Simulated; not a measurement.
## Collinear magnetic orders of NiO: cost of one run

PBE with U = 6 eV on Ni d; plane-wave spin-polarised DFT, collinear, default PAW files, self-consistent single point. The cell holds 4 atoms.

The same order again, its shells started from the orbital state of the lowest run.

The input, input.yaml:

```yaml
crystal:
  lattice:
    - [0.0, 2.0859016414, 2.0859016414]
    - [4.1718032828, 0.0, 4.1718032828]
    - [4.1718032828, 2.0859016414, 2.0859016414]
  atoms:
    - { symbol: Ni, position: [0.0, 0.0, 0.0], spin: 2.0 }
    - { symbol: Ni, position: [0.0, 0.5, 0.0], spin: -2.0 }
    - { symbol: O, position: [0.5, 0.0, 0.5] }
    - { symbol: O, position: [0.5, 0.5, 0.5] }
magnetization:
  spin_polarized: true
kpoints:
  mp_grid: { grid: [12, 6, 12] }
hamiltonian:
  xc: pbe
  hubbard:
    occupation_matrices:
      a0_more:
        matrix:
          - [0.9944, 0.0, 0.0, 0.0, 0.0]
          - [0.0, 0.998, 0.0, 0.0, 0.0]
          - [0.0, 0.0, 0.998, 0.0, 0.0]
          - [0.0, 0.0, 0.0, 0.9944, 0.0]
          - [0.0, 0.0, 0.0, 0.0, 0.998]
      a0_less:
        matrix:
          - [0.1544, 0.0, 0.0, 0.0, 0.0001]
          - [0.0, 0.9971, 0.0, -0.0001, 0.0]
          - [0.0, 0.0, 0.9971, 0.0001, 0.0]
          - [0.0, -0.0001, 0.0001, 0.1544, 0.0]
          - [0.0001, 0.0, 0.0, 0.0, 0.9971]
    sites:
      - { site: 0, l: d, u_eff: 6.0, starting_ns: [{ spin: up, occupation_matrix: a0_more }, { spin: down, occupation_matrix: a0_less }] }
      - { site: 1, l: d, u_eff: 6.0, starting_ns: [{ spin: up, occupation_matrix: a0_less }, { spin: down, occupation_matrix: a0_more }] }
scf:
  occupations: { method: fermi_dirac, width: 0.1 }
  lower_state_search: "off"
checkpoint:
  write: ground.run
  compress: false
  write_wavefunctions: false
  write_every: 100000
```

Run with:

```sh
dft run input.yaml --threads 2 --pin off --max-ram 5120MiB --backend cpu --events-out ev --progress --plain --runs-dir out
```

The cutoff in use is 420 eV. For reference, a run of the same kind (4 atoms, 98 k-points, 32 bands, 683 plane waves and two spins; 13 SCF cycles) took 9.9 s and 0.48 GiB on the same hardware.

Q: Estimate wall time and peak memory on 2 threads of Arm Neoverse N1, shared host.

A cutoff of 420 eV is a sphere of radius 10.5 Å⁻¹, so a cell of 36 Å³ holds about V·G³/6π² = 709 plane waves. Symmetry cuts the 12×6×12 mesh from 864 to 436 points. The run has 436 k-points, 32 bands, 681 plane waves and two spins. Taking the work of a cycle as k-points × spins × bands × plane waves, that is 4.4 times the reference, or 44 s at the reference's 13 cycles. The run needed 11 SCF cycles, which makes it about 37 s. One copy of the wavefunctions takes 0.28 GiB at 16 bytes a coefficient, against 0.064 GiB in the reference; grids, projectors and work arrays come on top. Measured: about 30 s, with a peak of 0.96 GiB. The estimate holds within 25 %.

[Logs and program files are shortened in this print: banners, set-up blocks, solver, clock and traceback lines can be left out without a mark of their own.]

[Logs are printed without paths, hosts, clocks, repeated set-up lines and the standing remarks that a program may print on its own settings, such as how far it seeks lower states.]

[Hosts, paths, dates, database ids (printed as entryN), source tags and the programs' standing remarks are cut or masked in the printed files.]

[Where a cell is said to come from a database of computed structures, the database is the Materials Project.]
